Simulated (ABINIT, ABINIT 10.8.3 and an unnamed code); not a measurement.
## Do two plane-wave codes agree on InS (Pnnm)?

At matched settings, how closely do two programs agree for InS (Pnnm)?

Main program and level: ABINIT 10.8.3 and the unnamed code; LDA and many-body steps on it, plane waves.

The database entry behind the starting cell differs from later determinations by our own check (old, unrefined inner coordinates), so it need not match the best structure at ambient conditions.

**1. Set-up**

The structure is orthorhombic, space group Pnnm (No. 58). The conventional cell has a = 4.443 Å, b = 10.642 Å, c = 3.940 Å, α = 90.00°, β = 90.00°, γ = 90.00°. Nearest to In lie 3 S at 2.56 to 2.58 Å and 1 In at 2.80 Å. S has 3 In at 2.56 to 2.58 Å nearest. Farther neighbours and most contacts between anions are not listed.

The cell and positions come from the Crystallography Open Database and are kept as given unless a step says otherwise.

**2. Empty states on the mesh, 4×1×4 mesh, 317 bands**

This step: ABINIT 10.8.3; DFT, LDA, plane waves, norm-conserving pseudopotentials.

The sums over transitions need many empty states on a uniform mesh; this step solves for them.

File run.abi:

```
acell 3*1.0 Angstrom
rprim 
  4.443000000000 0.000000000000 0.000000000000
  0.000000000000 10.642000000000 0.000000000000
  0.000000000000 0.000000000000 3.940000000000
ntypat 2
znucl 49 16
natom 8
typat 1 1 1 1 2 2 2 2
xred 
  0.125000000000 0.121000000000 0.000000000000
  0.875000000000 0.879000000000 0.000000000000
  0.625000000000 0.379000000000 0.500000000000
  0.375000000000 0.621000000000 0.500000000000
  0.995000000000 0.355000000000 0.000000000000
  0.005000000000 0.645000000000 0.000000000000
  0.495000000000 0.145000000000 0.500000000000
  0.505000000000 0.855000000000 0.500000000000
pp_dirpath "pseudos"
pseudos "In.upf, S.upf"
ecut 33
ngkpt 4 1 4
nshiftk 1
shiftk 0 0 0
kptopt 1
chksymbreak 0
iscf -2
irdden 1
istwfk *1
nband 317
nbdbuf 28
tolwfr 1e-09
nstep 60
prtvol 0
indata_prefix "in"
outdata_prefix "out"
tmpdata_prefix "tmp"
```

Run with:

```bash
OMP_NUM_THREADS=1 mpirun -n 4 abinit run.abi > log
```

Numbers of over 12 decimals in the logs are rounded to 6 here.

The program printed:

```text
.Version 10.8.3 of ABINIT. v10.8.2 released Aug 2026.

 Symmetries : space group Pn n m (# 58); Bravais oP (primitive ortho.)
[... echo of the input left out ...]
== DATASET  1 ==================================================================
-   mpi_nproc: 4, omp_nthreads: 1 (-1 if OMP is not activated)

--- !DatasetInfo
iteration_state: {dtset: 1, }
dimensions: {natom: 8, nkpt: 9, mband: 317, nsppol: 1, nspinor: 1, nspden: 1, mpw: 11428, }
cutoff_energies: {ecut:  33.0, pawecutdg:  -1.0, }
[...]
2.46737    2.48241    2.48501    2.48919    2.49427    2.49890    2.51407    2.51503
   2.51773    2.51810    2.52995    2.53838    2.55176    2.55968    2.56129    2.56229
   2.56987    2.57201    2.57466    2.57677    2.60465
 prteigrs : prtvol=0 or 1, do not print more k-points.

== END DATASET(S) ==============================================================
================================================================================

 -outvars: echo values of variables after computation  --------
            nband         317
             nkpt           9
          spgroup          58
 [... the other variables as echoed above ...]

 Calculation completed.
```

It took 22 min on 4 MPI ranks of Intel Xeon Platinum 8375C at 2.90GHz (Ice Lake), shared host; peak memory 0.89 GiB; 87 min of CPU time.

Numbers from this step:

```yaml
gap: 1.442 eV
k_of_the_valence_top: 0.5, 0, 0
k_of_the_conduction_bottom: 0, 0, 0
least_direct_gap: 2.052 eV
k_points_computed: 9
lowest_point_of_the_top_converged_band_above_the_valence_top: 59.3649 eV
```

On this mesh the gap is 1.442 eV.

The density comes from a self-consistent run that is not shown.

**3. Screening, 4×1×4 mesh, 150 bands, screening to 114.3 eV**

The RPA dielectric matrix is built and inverted for each q.

This step: RPA screening on LDA, plane waves, norm-conserving pseudopotentials.

Changes to run.abi since step 2:

```diff
@@ -26,10 +26,11 @@
 chksymbreak 0
-iscf -2
-irdden 1
 istwfk *1
-nband 317
-nbdbuf 28
-tolwfr 1e-09
-nstep 60
-prtvol 0
+occopt 1
+irdwfk 1
+optdriver 3
+nband 150
+ecuteps 4.2
+inclvkb 2
+awtr 1
+symchi 1
 indata_prefix "in"
```

The program printed:

```text
.Version 10.8.3 of ABINIT. v10.8.2 released Aug 2026.

 Symmetries : space group Pn n m (# 58); Bravais oP (primitive ortho.)
[... echo of the input left out ...]
== DATASET  1 ==================================================================
-   mpi_nproc: 4, omp_nthreads: 1 (-1 if OMP is not activated)

--- !DatasetInfo
iteration_state: {dtset: 1, }
dimensions: {natom: 8, nkpt: 9, mband: 150, nsppol: 1, nspinor: 1, nspden: 1, mpw: 11428, }
cutoff_energies: {ecut:  33.0, pawecutdg:  -1.0, }
electrons: {nelect:   1.08000000E+02, charge:   0.00000000E+00, occopt:   1.00000000E+00, tsmear:   1.00000000E-02, }

 SCREENING: Calculation of the susceptibility and dielectric matrices

 Based on a program developped by R.W. Godby, V. Olevano, G. Onida, and L. Reining.
 Incorporated in ABINIT by V. Olevano, G.-M. Rignanese, and M. Torrent.
.Using double precision arithmetic ; gwpc =  8

[... cell and pseudopotentials left out ...]
--------------------------------------------------------------------------------

 ==== K-mesh for the wavefunctions ====
 Number of points in the irreducible wedge :     9
[... list of points left out ...]
 Together with  8 symmetry operations and time-reversal symmetry
 yields    16 points in the full Brillouin Zone.

 ==== Q-mesh for the screening function ====
 Number of points in the irreducible wedge :     9
[... list of points left out ...]
 Together with  8 symmetry operations and time-reversal symmetry
 yields    16 points in the full Brillouin Zone.

 setmesh: FFT mesh size selected  =    36x   80x   32
          total number of points  =        92160

 vcoul_init : cutoff-mode = AUXILIARY_FUNCTION
 q-points for optical limit:   1
     1)      0.000010    0.000020    0.000030

- screening: taking advantage of time-reversal symmetry
- Maximum band index for partially occupied states nbvw = 54
- Remaining bands to be divided among processors   nbcw = 96
- Number of bands treated by each node ~24

 Number of electrons calculated from density =  108.0000; Expected =  108.0000
 average of density, n =  0.085908
 r_s =    1.4059
 omega_plasma =   28.2730 [eV]

 calculating chi0 at frequencies [eV] :
  1    0.000000E+00    0.000000E+00
  2    0.000000E+00    2.827296E+01

--------------------------------------------------------------------------------
  q-point number  1        q = ( 0.000000, 0.000000, 0.000000) [r.l.u.]
--------------------------------------------------------------------------------
[... chi0 elements left out ...]
 For q-point:  0.000010 0.000020 0.000030
  dielectric constant =   8.4302
  dielectric constant without local fields =   9.5327

  Average fulfillment of the sum rule on Im[epsilon] for q-point    1 :     36.92  [%]
[... wings left out ...]
  q-point number  2        q = ( 0.250000, 0.000000, 0.000000) [r.l.u.]
--------------------------------------------------------------------------------
[... chi0 elements left out ...]
  Average fulfillment of the sum rule on Im[epsilon] for q-point    2 :     40.28  [%]

 [... 7 further q-points ...]
```

Elapsed: 11 min, on 4 MPI ranks; peak memory 5.1 GiB.

Numbers from this step:

```yaml
eps_infinity_with_local_fields_on_this_mesh_along_the_program_s_q_direction: 8.430
the_same_without_local_fields: 9.533
plasma_frequency: 28.27 eV
plane_waves_in_the_screening_matrix: 511
```

Local fields lower ε∞ by 12 %. On a Γ-centred mesh this coarse the value itself is usually too large, while a short band sum pulls it down.

**4. ABINIT, norm-conserving, Godby-Needs plasmon pole**

The self-energy is evaluated for the states that the input lists, and the levels follow from it, in one-shot runs by the linearised quasiparticle equation.

This step: G0W0 on LDA, plane waves, norm-conserving pseudopotentials.

Changes to run.abi since step 3:

```diff
@@ -29,8 +29,17 @@
 irdwfk 1
-optdriver 3
+optdriver 4
 nband 150
+gwcalctyp 0
+ecutsigx 33
+symsigma 1
+nkptgw 2
+kptgw 
+  0.5000000000 0.0000000000 0.0000000000
+  0.0000000000 0.0000000000 0.0000000000
+bdgw 
+  53 56
+  53 56
 ecuteps 4.2
-inclvkb 2
-awtr 1
-symchi 1
+irdscr 1
+ppmodel 1
 indata_prefix "in"
```

The program printed:

```text
.Version 10.8.3 of ABINIT. v10.8.2 released Aug 2026.

 Symmetries : space group Pn n m (# 58); Bravais oP (primitive ortho.)
[... echo of the input left out ...]
== DATASET  1 ==================================================================
-   mpi_nproc: 4, omp_nthreads: 1 (-1 if OMP is not activated)

--- !DatasetInfo
iteration_state: {dtset: 1, }
dimensions: {natom: 8, nkpt: 9, mband: 150, nsppol: 1, nspinor: 1, nspden: 1, mpw: 11428, }
cutoff_energies: {ecut:  33.0, pawecutdg:  -1.0, }
electrons: {nelect:   1.08000000E+02, charge:   0.00000000E+00, occopt:   1.00000000E+00, tsmear:   1.00000000E-02, }

 SIGMA: Calculation of the GW corrections

 Based on a program developped by R.W. Godby, V. Olevano, G. Onida, and L. Reining.
 Incorporated in ABINIT by V. Olevano, G.-M. Rignanese, and M. Torrent.
.Using double precision arithmetic ; gwpc =  8

[... cell and pseudopotentials left out ...]
--------------------------------------------------------------------------------

 ==== K-mesh for the wavefunctions ====
 Number of points in the irreducible wedge :     9
[... list of points left out ...]
 Together with  8 symmetry operations and time-reversal symmetry
 yields    16 points in the full Brillouin Zone.

 ==== Q-mesh for screening function ====
 Number of points in the irreducible wedge :     9
[... list of points left out ...]
 Together with  8 symmetry operations and time-reversal symmetry
 yields    16 points in the full Brillouin Zone.

 vcoul_init : cutoff-mode = AUXILIARY_FUNCTION
 q-points for optical limit:   1
     1)      0.000010    0.000020    0.000030
 setmesh: FFT mesh size selected  =    54x  120x   48
          total number of points  =       311040

 Number of electrons calculated from density =  108.0000; Expected =  108.0000
 average of density, n =  0.085908
 r_s =    1.4059
 omega_plasma =   28.2730 [eV]

 === KS Band Gaps ===
  >>>> For spin  1
   Minimum direct gap =   2.0523 [eV], located at k-point      :   0.5000  0.0000  0.0000
   Fundamental gap    =   1.4424 [eV], Top of valence bands at :   0.5000  0.0000  0.0000
                                       Bottom of conduction at :   0.0000  0.0000  0.0000
 SIGMA fundamental parameters:
 PLASMON POLE MODEL  1
 number of plane-waves for SigmaX                11391
 number of plane-waves for SigmaC and W            511
 number of plane-waves for wavefunctions         11391
 number of bands                                   150
 number of independent spin polarizations            1
 number of spinorial components                      1
 number of k-points in IBZ                           9
 number of q-points in IBZ                           9
 number of symmetry operations                       8
 number of k-points in BZ                           16
 number of q-points in BZ                           16
 number of frequencies for dSigma/dE                 9
 frequency step for dSigma/dE [eV]                0.25
 number of omega for Sigma on real axis              0
 max omega for Sigma on real axis  [eV]           0.00
 zcut for avoiding poles [eV]                     0.10

 EPSILON^-1 parameters (SCR file):
 dimension of the eps^-1 matrix on file            511
 dimension of the eps^-1 matrix used               511
 number of plane-waves for wavefunctions         11391
 number of bands                                   150
 number of q-points in IBZ                           9
 number of frequencies                               2
 number of real frequencies                          1
 number of imag frequencies                          1

 matrix elements of self-energy operator (all in [eV])

 Perturbative Calculation

--- !SelfEnergy_ee
iteration_state: {dtset: 1, }
kpoint     : [   0.500,    0.000,    0.000, ]
spin       : 1
KS_gap     :    2.052
QP_gap     :    2.831
Delta_QP_KS:    0.779
data: !SigmaeeData |
     Band     E0 <VxcDFT>   SigX SigC(E0)      Z dSigC/dE  Sig(E)    E-E0       E
       53   4.932 -12.794 -14.024   1.394   0.790  -0.266 -12.665   0.129   5.061
       54   4.932 -12.794 -14.024   1.394   0.790  -0.266 -12.665   0.129   5.061
       55   6.984 -12.210  -8.359  -2.719   0.802  -0.247 -11.302   0.908   7.892
       56   6.984 -12.210  -8.359  -2.719   0.802  -0.247 -11.302   0.908   7.892

--- !SelfEnergy_ee
iteration_state: {dtset: 1, }
kpoint     : [   0.000,    0.000,    0.000, ]
spin       : 1
KS_gap     :    2.113
QP_gap     :    3.023
Delta_QP_KS:    0.909
data: !SigmaeeData |
     Band     E0 <VxcDFT>   SigX SigC(E0)      Z dSigC/dE  Sig(E)    E-E0       E
       53   4.039 -13.459 -16.252   2.645   0.770  -0.299 -13.573  -0.114   3.924
       54   4.261 -12.904 -14.811   1.978   0.778  -0.285 -12.849   0.055   4.316
       55   6.374 -13.131  -9.451  -2.466   0.794  -0.259 -12.167   0.964   7.338
       56   7.525 -13.439  -9.568  -2.720   0.783  -0.277 -12.537   0.901   8.426

== END DATASET(S) ==============================================================
================================================================================

 -outvars: echo values of variables after computation  --------
           etotal      0.0000000000E+00
            nband         150
             nkpt           9
          spgroup          58
 [... the other variables as echoed above ...]

 Calculation completed.
```

Run time: 56 s. Hardware: 4 MPI ranks; peak memory 3.9 GiB; 3.7 min of CPU time.

Numbers from this step:

```yaml
g0w0_gap_on_the_points_computed: 2.277 eV
starting_gap_on_the_mesh: 1.442 eV
k_of_the_valence_top: 0.5, 0, 0
k_of_the_conduction_bottom: 0, 0, 0
z_at_the_valence_top: 0.79
z_at_the_conduction_bottom: 0.794
least_direct_g0w0_gap_on_the_computed_points: 2.831 eV
```

The gap on the mesh goes from 1.44 eV to 2.28 eV, a correction of +0.83 eV.

(Continued in part 2 of 2.)

[Paths, hosts, dates, memory and timing lines, banners, echoed tables and standing remarks are left out of the program output.]

[Logs are printed without paths, hosts, clocks, repeated set-up lines and the standing remarks that a program may print on its own settings, such as how far it seeks lower states.]

[Runs of the session that timed out or met a known fault of the program may be left out.]

[Hosts, paths, dates, database ids (printed as entryN), source tags and the programs' standing remarks are cut or masked in the printed files.]

[G0W0 gaps are taken among the corrected bands and points alone; a level outside them can change the order at an edge.]

[Where the unnamed code stands beside ABINIT at settings called matched, ABINIT's density can come from a denser mesh and the files from another edition; pairs whose starting gaps differed by over 0.03 eV were left out, so agreement reads better than it is.]
